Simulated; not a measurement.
# Te_N in GaN (F-43m), charge −1

One charge state (−1) of a substitutional impurity in GaN (F-43m), run in a cell of 54 host atoms with 1 N taken out and 1 Te put in.

Program: an electronic-structure code. Level of theory: plane-wave PAW DFT, r2SCAN; relaxation and single points of a defect supercell at fixed charge in a uniform background. Results are calculated unless marked as measured.

## (1) The structure

The cell holds 54 atoms: 27 Ga, 26 N and 1 Te. Cell: a = 9.542 Å, b = 9.542 Å, c = 9.542 Å, α = 60.0°, β = 60.0°, γ = 60.0°. It derives from GaN (space group F-43m). Nearest the centre at fractional (0.417, 0.417, 0.417): Te28 at 0.00 Å, Ga29 at 1.95 Å, Ga45 at 1.95 Å, Ga33 at 1.95 Å, Ga27 at 1.95 Å, N46 at 3.18 Å, N34 at 3.18 Å, N16 at 3.18 Å. The cell carries charge −1.

Structure file:

```xyz
54
Lattice="0.0000 6.7473 6.7473 6.7473 0.0000 6.7473 6.7473 6.7473 0.0000" Properties=species:S:1:pos:R:3 pbc="T T T"
Ga    0.0000    0.0000    0.0000
N     1.1245    1.1245    1.1245
Ga    2.2491    2.2491    0.0000
N     3.3736    3.3736    1.1245
Ga    4.4982    4.4982    0.0000
N     5.6227    5.6227    1.1245
Ga    2.2491    0.0000    2.2491
N     3.3736    1.1245    3.3736
Ga    4.4982    2.2491    2.2491
N     5.6227    3.3736    3.3736
Ga    6.7473    4.4982    2.2491
N     7.8718    5.6227    3.3736
Ga    4.4982    0.0000    4.4982
N     5.6227    1.1245    5.6227
Ga    6.7473    2.2491    4.4982
N     7.8718    3.3736    5.6227
Ga    8.9964    4.4982    4.4982
N    10.1209    5.6227    5.6227
Ga    0.0000    2.2491    2.2491
N     1.1245    3.3736    3.3736
Ga    2.2491    4.4982    2.2491
N     3.3736    5.6227    3.3736
Ga    4.4982    6.7473    2.2491
N     5.6227    7.8718    3.3736
Ga    2.2491    2.2491    4.4982
N     3.3736    3.3736    5.6227
Ga    4.4982    4.4982    4.4982
Te    5.6227    5.6227    5.6227
Ga    6.7473    6.7473    4.4982
N     7.8718    7.8718    5.6227
Ga    4.4982    2.2491    6.7473
N     5.6227    3.3736    7.8718
Ga    6.7473    4.4982    6.7473
N     7.8718    5.6227    7.8718
Ga    8.9964    6.7473    6.7473
N    10.1209    7.8718    7.8718
Ga    0.0000    4.4982    4.4982
N     1.1245    5.6227    5.6227
Ga    2.2491    6.7473    4.4982
N     3.3736    7.8718    5.6227
Ga    4.4982    8.9964    4.4982
N     5.6227   10.1209    5.6227
Ga    2.2491    4.4982    6.7473
N     3.3736    5.6227    7.8718
Ga    4.4982    6.7473    6.7473
N     5.6227    7.8718    7.8718
Ga    6.7473    8.9964    6.7473
N     7.8718   10.1209    7.8718
Ga    4.4982    4.4982    8.9964
N     5.6227    5.6227   10.1209
Ga    6.7473    6.7473    8.9964
N     7.8718    7.8718   10.1209
Ga    8.9964    8.9964    8.9964
N    10.1209   10.1209   10.1209
```

Screening for the image-charge correction: ε∞ = 6.00, ε0 = 10.56, computed on the host (DFPT, PBEsol, on the r2SCAN cell), and a cell off the functional's own equilibrium shifts the ionic part.

The cell's shortest repeat is 9.5 Å.

## (2) Relaxing the atoms, r2SCAN

Random displacements of about 0.05 Å break the site symmetry at the start, so that the relaxation can reach a distorted minimum if there is one. Forces are taken on a 2×2×2 shifted mesh. The cell holds 1 electron more than the neutral one, with a uniform background that keeps it neutral on the whole.

Contents of qm1.relax/input.yaml:

```yaml
crystal:
  lattice:
    - [0.0, 2.24909694, 2.24909694]
    - [2.24909694, 0.0, 2.24909694]
    - [2.24909694, 2.24909694, 0.0]
  atoms:
    - { symbol: Ga, position: [0.0, 0.0, 0.0] }
    - { symbol: "N", position: [0.25, 0.25, 0.25] }
  supercell: [3, 3, 3]
  defects: [{ substitution: { at: 27, symbol: Te } }]
total_charge: -1
basis:
  ecutwfc: 500
  xc_grid: 2
hamiltonian:
  xc: r2scan
  pseudopotentials: { kind: paw, paw: { folder: soft_1 } }
kpoints:
  mp_grid: { grid: [2, 2, 2], shift: [0.5, 0.5, 0.5] }
scf:
  occupations: { method: fixed }
  max_iter: 100
output:
  forces: true
  charged_corrections: { epsilon: 6.0, static_epsilon: 10.56 }
relax:
  f_tol: 0.02
  max_steps: 80
  random_displacement: { amplitude: 0.05, seed: 3447 }
checkpoint:
  write: "../qm1.relax.run"
  compress: false
  write_wavefunctions: true
  write_every: 100000
```

The run is started by

```sh
$ dft run input.yaml --threads 4 --pin off --max-ram 15073MiB --backend cpu --events-out ev --progress --plain --runs-dir out
```

Numbers of over 12 decimals in the logs are rounded to 6 here.

The program printed:

```text
[... repeated set-up lines and file paths are left out, and long positions are rounded to six places ...]
Engine: dft, aarch64-unknown-linux-gnu
Pseudopotentials: kind: paw
Pseudopotential: Ga, paw, valence charge 13, recommended cutoff 500 eV (meta_gga), soft_1/Ga.paw
Pseudopotential: N, paw, valence charge 5, recommended cutoff 500 eV (meta_gga), soft_1/N.paw
Pseudopotential: Te, paw, valence charge 16, recommended cutoff 500 eV (meta_gga), soft_1/Te.paw
Functional definition: r2SCAN
  parameter k0 = 0.174
  parameter k1 = 0.065
  parameter a1 = 4.9479
  exchange = r2scan_x(k0 = k0, k1 = k1, a1 = a1)
  correlation = r2scan_c
Crystal: 54 atoms, lattice volume = 614.353 Å³
Basis set: ecut = 500 eV, 15593 PW (Γ), exchange–correlation on 144×144×144 points (8 copies of the dense FFT grid, shifted against one another)
Bands: 303, of which v1, the nominal top of the filled ones, is band 249 counted from 1 (248 counted from 0)
Symmetry: 1 space group operations
k-points: 4 of 8 (time reversal used)
Non-local potential: Ga, projectors of the file, l = 0: 2, l = 1: 2, l = 2: 3, l = 3: 1
Non-local potential: N, projectors of the file, l = 0: 2, l = 1: 2, l = 2: 1
Non-local potential: Te, projectors of the file, l = 0: 2, l = 1: 2, l = 2: 2, l = 3: 1
PAW form: soft (Blöchl's): semilocal exchange-correlation on the pseudo side does not see the compensation charge
PAW frozen core: Ga, regenerated for the run's functional (the file was generated under x = pbe(κ = 0.804, μ = 0.219515), c = pbe(β = 0.066725))
PAW frozen core: N, regenerated for the run's functional (the file was generated under x = pbe(κ = 0.804, μ = 0.219515), c = pbe(β = 0.066725))
PAW frozen core: Te, regenerated for the run's functional (the file was generated under x = pbe(κ = 0.804, μ = 0.219515), c = pbe(β = 0.066725))
PAW one-centre angular grid: Ga, 590 points (default); XC on 160 Gauss nodes
PAW one-centre angular grid: N, 302 points (default); XC on 160 Gauss nodes
PAW one-centre angular grid: Te, 590 points (default); XC on 160 Gauss nodes
Initial density: superposition of atomic densities (chi_scale 0.1, normalization cell, long waves kept (reshape's long-wave potential 0.27 eV rms))
Initial wavefunctions: pseudopotential atomic-orbital guess
Functional: x = r2scan, c = r2scan; τ floored in thin density (d = 2e-4 eV/Å³)
SCF iter   1: F=—  HF=-119346.917784 eV  |F-HF|=—  |Δ(HF+E_count)|=         —  Δρ=1.06e-1  dr2=6.10e1  dr2_τ=7.68e0  ethr=3.10e-3  ⟨swp⟩=6.0  Hψ=4202  notcnv=0  defer=205
preconditioner: auto → Resta (q_TF=auto, 2.634 Å⁻¹)  ε∞=4.5  [insulator: Δε(μ)=0.137 eV  Ē_g=17.705 eV  n_scr=180 (ndim 8)  ℏωp=33.1 eV  f_vac=0.000  ε∞_Penn≈4.5]
SCF iter   2: F=—  HF=-119336.264047 eV  |F-HF|=—  |Δ(HF+E_count)|=    1.07e1  Δρ=4.91e-2  dr2=8.92e0  dr2_τ=1.06e0  ethr=3.10e-3  ⟨swp⟩=3.0  Hψ=2339  notcnv=0  defer=201
SCF iter   3: F=—  HF=-119337.443056 eV  |F-HF|=—  |Δ(HF+E_count)|=    1.18e0  Δρ=1.85e-2  dr2=1.52e0  dr2_τ=1.02e-1  ethr=1.79e-3  ⟨swp⟩=3.0  Hψ=2179  notcnv=0  defer=205
SCF iter   4: F=—  HF=-119337.420336 eV  |F-HF|=—  |Δ(HF+E_count)|=   2.27e-2  Δρ=3.36e-3  dr2=6.56e-2  dr2_τ=3.25e-3  ethr=3.06e-4  ⟨swp⟩=2.8  Hψ=2084  notcnv=0  defer=206
SCF iter   5: F=—  HF=-119337.432819 eV  |F-HF|=—  |Δ(HF+E_count)|=   1.25e-2  Δρ=2.40e-3  dr2=1.93e-2  dr2_τ=6.55e-4  ethr=1.32e-5  ⟨swp⟩=3.0  Hψ=2085  notcnv=0  defer=208
SCF iter   6: F=—  HF=-119337.431075 eV  |F-HF|=—  |Δ(HF+E_count)|=   1.74e-3  Δρ=6.89e-4  dr2=2.26e-3  dr2_τ=9.20e-5  ethr=3.87e-6  ⟨swp⟩=2.0  Hψ=1998  notcnv=0  defer=208
SCF iter   7: F=—  HF=-119337.431768 eV  |F-HF|=—  |Δ(HF+E_count)|=   6.93e-4  Δρ=2.35e-4  dr2=3.24e-4  dr2_τ=4.55e-5  ethr=4.53e-7  ⟨swp⟩=2.2  Hψ=2119  notcnv=0  defer=208
SCF iter   8: F=—  HF=-119337.431722 eV  |F-HF|=—  |Δ(HF+E_count)|=   4.62e-5  Δρ=5.23e-5  dr2=1.17e-5  dr2_τ=1.54e-6  ethr=6.51e-8  ⟨swp⟩=2.2  Hψ=1991  notcnv=0  defer=208
SCF iter   9: F=-119337.431734 eV  HF=-119337.431734 eV  |F-HF|=5.74e-7  |Δ(HF+E_count)|=   1.30e-5  Δρ=2.12e-5  dr2=2.07e-6  dr2_τ=6.62e-8  ethr=2.01e-9  ⟨swp⟩=4.8  Hψ=4219  notcnv=0
SCF 1 converged in 9 iterations: F = -119337.431734 eV  dr2 = 2.07e-6
  greatest PAW one-centre occupation: 0.999 electrons in one spin orbital (limit 2), on the Te atom at site 27 (counted from 0), in its partial waves of l = 2
relax step   1: F+E_penalty+E_count = -119337.43173392 eV  Δ(F+E_penalty+E_count) = +0.000e0 eV  max|allowed force component| = 1.143e1 eV/Å  Δτ_max = 0.0000 Å  (9 SCF iters, dr2 threshold 1.00e-5 eV, accepted)
[... the SCF cycles and remarks between the steps are left out from here to the last step ...]
relax step   2: F+E_penalty+E_count = -119346.74251866 eV  Δ(F+E_penalty+E_count) = -9.311e0 eV  max|allowed force component| = 5.026e0 eV/Å  Δτ_max = 0.1983 Å  (7 SCF iters, dr2 threshold 1.00e-4 eV, accepted)
relax step   3: F+E_penalty+E_count = -119350.86654109 eV  Δ(F+E_penalty+E_count) = -4.124e0 eV  max|allowed force component| = 1.386e0 eV/Å  Δτ_max = 0.2000 Å  (6 SCF iters, dr2 threshold 1.00e-4 eV, accepted)
relax step   4: F+E_penalty+E_count = -119351.29867320 eV  Δ(F+E_penalty+E_count) = -4.321e-1 eV  max|allowed force component| = 3.786e-1 eV/Å  Δτ_max = 0.1405 Å  (6 SCF iters, dr2 threshold 1.00e-4 eV, accepted)
relax step   5: F+E_penalty+E_count = -119351.34078100 eV  Δ(F+E_penalty+E_count) = -4.211e-2 eV  max|allowed force component| = 7.619e-2 eV/Å  Δτ_max = 0.0396 Å  (6 SCF iters, dr2 threshold 1.07e-5 eV, accepted)
relax step   6: F+E_penalty+E_count = -119351.34204090 eV  Δ(F+E_penalty+E_count) = -1.260e-3 eV  max|allowed force component| = 2.217e-2 eV/Å  Δτ_max = 0.0063 Å  (6 SCF iters, accepted)
relax step   7: F+E_penalty+E_count = -119351.34239833 eV  Δ(F+E_penalty+E_count) = -3.574e-4 eV  max|allowed force component| = 2.519e-2 eV/Å  Δτ_max = 0.0050 Å  (7 SCF iters, accepted)
relax step   8: F+E_penalty+E_count = -119351.41359658 eV  Δ(F+E_penalty+E_count) = -7.120e-2 eV  max|allowed force component| = 5.875e-1 eV/Å  Δτ_max = 0.1966 Å  (10 SCF iters, accepted)
relax step   9: F+E_penalty+E_count = -119351.35503419 eV  Δ(F+E_penalty+E_count) = +5.856e-2 eV  max|allowed force component| = 1.089e0 eV/Å  Δτ_max = 0.1957 Å  (6 SCF iters, dr2 threshold 1.00e-4 eV, rejected (line search))
relax step  10: F+E_penalty+E_count = -119351.53745541 eV  Δ(F+E_penalty+E_count) = -1.239e-1 eV  max|allowed force component| = 4.078e-1 eV/Å  Δτ_max = 0.0947 Å  (9 SCF iters, accepted)
relax step  11: F+E_penalty+E_count = -119351.57525511 eV  Δ(F+E_penalty+E_count) = -3.780e-2 eV  max|allowed force component| = 1.253e-1 eV/Å  Δτ_max = 0.0514 Å  (5 SCF iters, dr2 threshold 8.01e-5 eV, accepted)
relax step  12: F+E_penalty+E_count = -119351.57858989 eV  Δ(F+E_penalty+E_count) = -3.335e-3 eV  max|allowed force component| = 4.556e-2 eV/Å  Δτ_max = 0.0123 Å  (6 SCF iters, dr2 threshold 1.48e-6 eV, accepted)
SCF iter   1: F=—  HF=-119351.579136 eV  |F-HF|=—  |Δ(HF+E_count)|=         —  Δρ=4.36e-4  dr2=8.19e-4  dr2_τ=1.63e-3  ethr=2.06e-6  ⟨swp⟩=4.2  Hψ=2746  notcnv=0  defer=208
SCF iter   2: F=—  HF=-119351.579470 eV  |F-HF|=—  |Δ(HF+E_count)|=   3.35e-4  Δρ=2.19e-4  dr2=1.32e-4  dr2_τ=4.46e-6  ethr=1.64e-7  ⟨swp⟩=2.0  Hψ=2200  notcnv=0  defer=205
SCF iter   3: F=—  HF=-119351.579471 eV  |F-HF|=—  |Δ(HF+E_count)|=   8.17e-7  Δρ=5.66e-5  dr2=1.62e-5  dr2_τ=1.81e-6  ethr=2.65e-8  ⟨swp⟩=2.0  Hψ=1909  notcnv=0  defer=197
SCF iter   4: F=—  HF=-119351.579451 eV  |F-HF|=—  |Δ(HF+E_count)|=   2.05e-5  Δρ=1.93e-5  dr2=1.87e-6  dr2_τ=1.82e-7  ethr=3.26e-9  ⟨swp⟩=2.0  Hψ=1919  notcnv=0  defer=197
SCF iter   5: F=—  HF=-119351.579451 eV  |F-HF|=—  |Δ(HF+E_count)|=   3.92e-7  Δρ=7.29e-6  dr2=2.54e-7  dr2_τ=1.16e-8  ethr=3.76e-10  ⟨swp⟩=2.0  Hψ=1981  notcnv=0  defer=197
SCF iter   6: F=-119351.579451 eV  HF=-119351.579451 eV  |F-HF|=3.13e-8  |Δ(HF+E_count)|=   1.86e-9  Δρ=2.40e-6  dr2=3.37e-8  dr2_τ=3.77e-9  ethr=2.01e-11  ⟨swp⟩=4.8  Hψ=4517  notcnv=0
SCF 13 converged in 6 iterations: F = -119351.579451 eV  dr2 = 3.37e-8
relax step  13: F+E_penalty+E_count = -119351.57945103 eV  Δ(F+E_penalty+E_count) = -8.611e-4 eV  max|allowed force component| = 7.574e-3 eV/Å  Δτ_max = 0.0039 Å  (6 SCF iters, accepted)
NSCF: frozen V_eff on 4 k-points
the band table was solved once a step of the walk had ended and its energy, with any forces and stress, was formed, with the checks that follow a solve (4776 applications of the Hamiltonian). They found nothing against the state; [...]
iter 1 solved again at ethr=6.78e-12 eV; its pass at ethr=3.10e-3 eV (dr2=3.38e-8 eV) is discarded
SCF iter   1: F=—  HF=-119351.579451 eV  |F-HF|=—  |Δ(HF+E_count)|=         —  Δρ=2.40e-6  dr2=3.37e-8  dr2_τ=3.77e-9  ethr=6.78e-12  ⟨swp⟩=1.0  Hψ=3372  notcnv=0
SCF iter   2: F=-119351.579451 eV  HF=-119351.579451 eV  |F-HF|=3.75e-9  |Δ(HF+E_count)|=   5.70e-9  Δρ=1.15e-6  dr2=7.39e-9  dr2_τ=4.71e-10  ethr=6.76e-12  ⟨swp⟩=4.0  Hψ=3753  notcnv=0
SCF 14 converged in 2 iterations: F = -119351.579451 eV  dr2 = 7.39e-9
NSCF: frozen V_eff on 4 k-points
the band table was solved once a step of the walk had ended and its energy, with any forces and stress, was formed, with the checks that follow a solve (3649 applications of the Hamiltonian). They found nothing against the state; [...]
SCF converged after 2 iterations
Free energy (F): -119351.579451 eV
Harris-Foulkes:  -119351.579451 eV  (|F-HF|=3.75e-9)
Internal energy: -119351.579451 eV  (E = F + TS)
E sigma→0 (E₀):  -119351.579451 eV
Fermi energy:    12.835860 eV
--- Per-component energies (eV) ---
  E_band       = -403.268553
  E_kinetic    = 6593.196741
  E_local      = -38849.059271  (includes V_loc(G=0)·N_el)
  E_nonlocal   = -1395.846924
  E_hartree    = 24735.800820
  E_xc         = -3208.998265
  E_vxc        = -3843.949837  (∫ρ·V_xc dr)
  E_paw        = -62382.446639  (= ΣΔE_a)
  E_vpaw       = -12589.153320  (= ΣTr[D̂ρ^β])
  E_aug_tail   = 0.000707  (compensation charges beyond the density's cutoff)
  E_vtau       = 209.942682  (kinetic-family band-sum trace: ∫τ·v_τ [+ j·A + Jᵃ·Aᵃ] dr)
  E_ewald      = -44826.110044
  E_core_change = -18.116575  (= ΣΔE_core)
  E_smearing   = -0.000000  (= −TS)
  E_closure    = 0.000000  (closes the sum)
  E_deformation_potential = -18.652573  (in the stress; not in F)
  Σ components = -119351.579451   (vs F -119351.579451, Δ=0.00e0)
--- Forces (eV/Å), atoms counted from 1 ---
  atom   1  Ga     0.00031225    -0.00352137    -0.00124678
  atom   2  N      0.00076434    -0.00069393     0.00157307
  [... 9 atoms left out ...]
  atom  12  N      0.00054896     0.00093527    -0.00258954
  [... 3 atoms left out ...]
  atom  16  N     -0.00072151    -0.00132185    -0.00048346
  [... 10 atoms left out ...]
  atom  27  Ga     0.00102838    -0.00219594    -0.00258527
  atom  28  Te     0.00172335     0.00002131     0.00336640
  atom  29  Ga    -0.00029376    -0.00270341     0.00589258
  atom  30  N      0.00036383     0.00071887     0.00087769
  [... 2 atoms left out ...]
  atom  33  Ga    -0.00503264     0.00063015     0.00135127
  atom  34  N      0.00192374     0.00018136     0.00008420
  [... 10 atoms left out ...]
  atom  45  Ga     0.00460398    -0.00186156    -0.00494713
  atom  46  N      0.00286206    -0.00069202     0.00122617
  [... 8 atoms left out ...]
  max |Σ_I F_I| component: 5.15e-3 eV/Å
--- Charged-cell corrections in eV (Makov–Payne, q = -1.000 e, ε = 10.560) ---
  F (periodic)     = -119351.579451  (uncorrected; the corrections below are reported, never added to it)
  E_corr1          = +0.231646  (monopole, q²α_M/2εL)
  F Makov-Payne    = -119351.347805  (F + E_corr1; no measured alignment; for a localised charge, not one spread in a band: unchecked)
  no potential alignment in this run, which stands beside a crystal: run the host's input off dft write-host-input, and read the two finished runs by dft place-levels (neither reads a slab, a wire or a sheet, whose cell leaves a vacuum)
--- Band table (eV) ---
  k-point 0: bands = ["-26.1538", "-26.1537", "-26.1213", "-26.1095", [... 295 left out ...] "19.4425", "19.8142", "20.0118", "20.0122"]
  k-point 1: bands = ["-26.1538", "-26.1537", "-26.1213", "-26.1095", [... 295 left out ...] "19.2609", "19.4399", "19.6180", "19.7252"]
  [... further k-points left out ...]
--- Relaxed structure (13 steps of the walk, 12 accepted, 0 SCFs on fresh bases) ---
  F+E_penalty+E_count = -119351.57945103 eV   max|allowed force component| = 7.574e-3 eV/Å
  atoms:
    - { symbol: Ga, position: [-0.000658, 0.000462, -0.000544] }
    - { symbol: N, position: [0.082729, 0.083885, 0.082860] }
    [... 9 atoms left out ...]
    - { symbol: N, position: [0.076545, 0.418120, 0.755584] }
    [... 3 atoms left out ...]
    - { symbol: N, position: [0.076530, 0.756654, 0.417087] }
    [... 10 atoms left out ...]
    - { symbol: Ga, position: [0.300974, 0.302042, 0.300964] }
    - { symbol: Te, position: [0.407750, 0.408939, 0.407892] }
    - { symbol: Ga, position: [0.318522, 0.319696, 0.714690] }
    - { symbol: N, position: [0.416538, 0.417756, 0.758442] }
    [... 2 atoms left out ...]
    - { symbol: Ga, position: [0.318509, 0.715741, 0.318747] }
    - { symbol: N, position: [0.416542, 0.759556, 0.416721] }
    [... 10 atoms left out ...]
    - { symbol: Ga, position: [0.714556, 0.319743, 0.318627] }
    - { symbol: N, position: [0.758229, 0.417771, 0.416737] }
    [... 8 atoms left out ...]
```

The job ended after 14 min (4 threads of Arm Neoverse V1, shared host; peak memory 5.5 GiB).

Relaxation path:

```
step  energy less that of the first step (eV)  largest force component (eV/Å)
   1                                   0.0000                         11.4296
   2                                  -9.3108                          5.0257
   3                                 -13.4348                          1.3862
   4                                 -13.8669                          0.3786
   5                                 -13.9090                          0.0762
   6                                 -13.9103                          0.0222
   7                                 -13.9107                          0.0252
   8                                 -13.9819                          0.5875
   9                                 -13.9233                          1.0887
  10                                 -14.1057                          0.4078
  11                                 -14.1435                          0.1253
  12                                 -14.1469                          0.0456
  13                                 -14.1477                          0.0076
```

Relaxation step 9 was tried and not accepted.

The atoms that moved most (Å, from the sites as typed, ahead of the random displacement, the mean shift of all atoms taken out):

```csv
atom,dx,dy,dz,length
Ga27,-0.430,-0.430,-0.429,0.745
Ga33,0.232,-0.191,0.231,0.379
Ga45,-0.192,0.231,0.231,0.379
Ga29,0.231,0.231,-0.192,0.379
Te28,-0.112,-0.112,-0.112,0.195
N22,-0.054,0.128,-0.054,0.149
N26,-0.054,-0.054,0.127,0.148
N10,0.126,-0.054,-0.054,0.147
```

The largest force component ends at 0.0076 eV/Å, within the tolerance of 0.02 eV/Å. The energy fell by 14.15 eV, counted from the randomly displaced start.

Neighbours of Te28 at the end:

```csv
atom,distance (Å)
Ga29,2.400
Ga45,2.400
Ga33,2.400
Ga27,2.498
N22,3.107
N10,3.107
N26,3.108
N32,3.245
N12,3.245
N24,3.245
N40,3.245
N16,3.245
N44,3.246
```

(Continued in part 2 of 2.)

[Logs are printed without paths, hosts, clocks, repeated set-up lines and the standing remarks that a program may print on its own settings, such as how far it seeks lower states.]

[Hosts, paths, dates, database ids (printed as entryN), source tags and the programs' standing remarks are cut or masked in the printed files.]

[A defect's name tells the site on which it was built; relaxed atoms can leave that site.]

[For some hosts the program warned that the k-mesh of the response run may be too coarse for force constants and the static dielectric constant; such warnings are not shown here.]
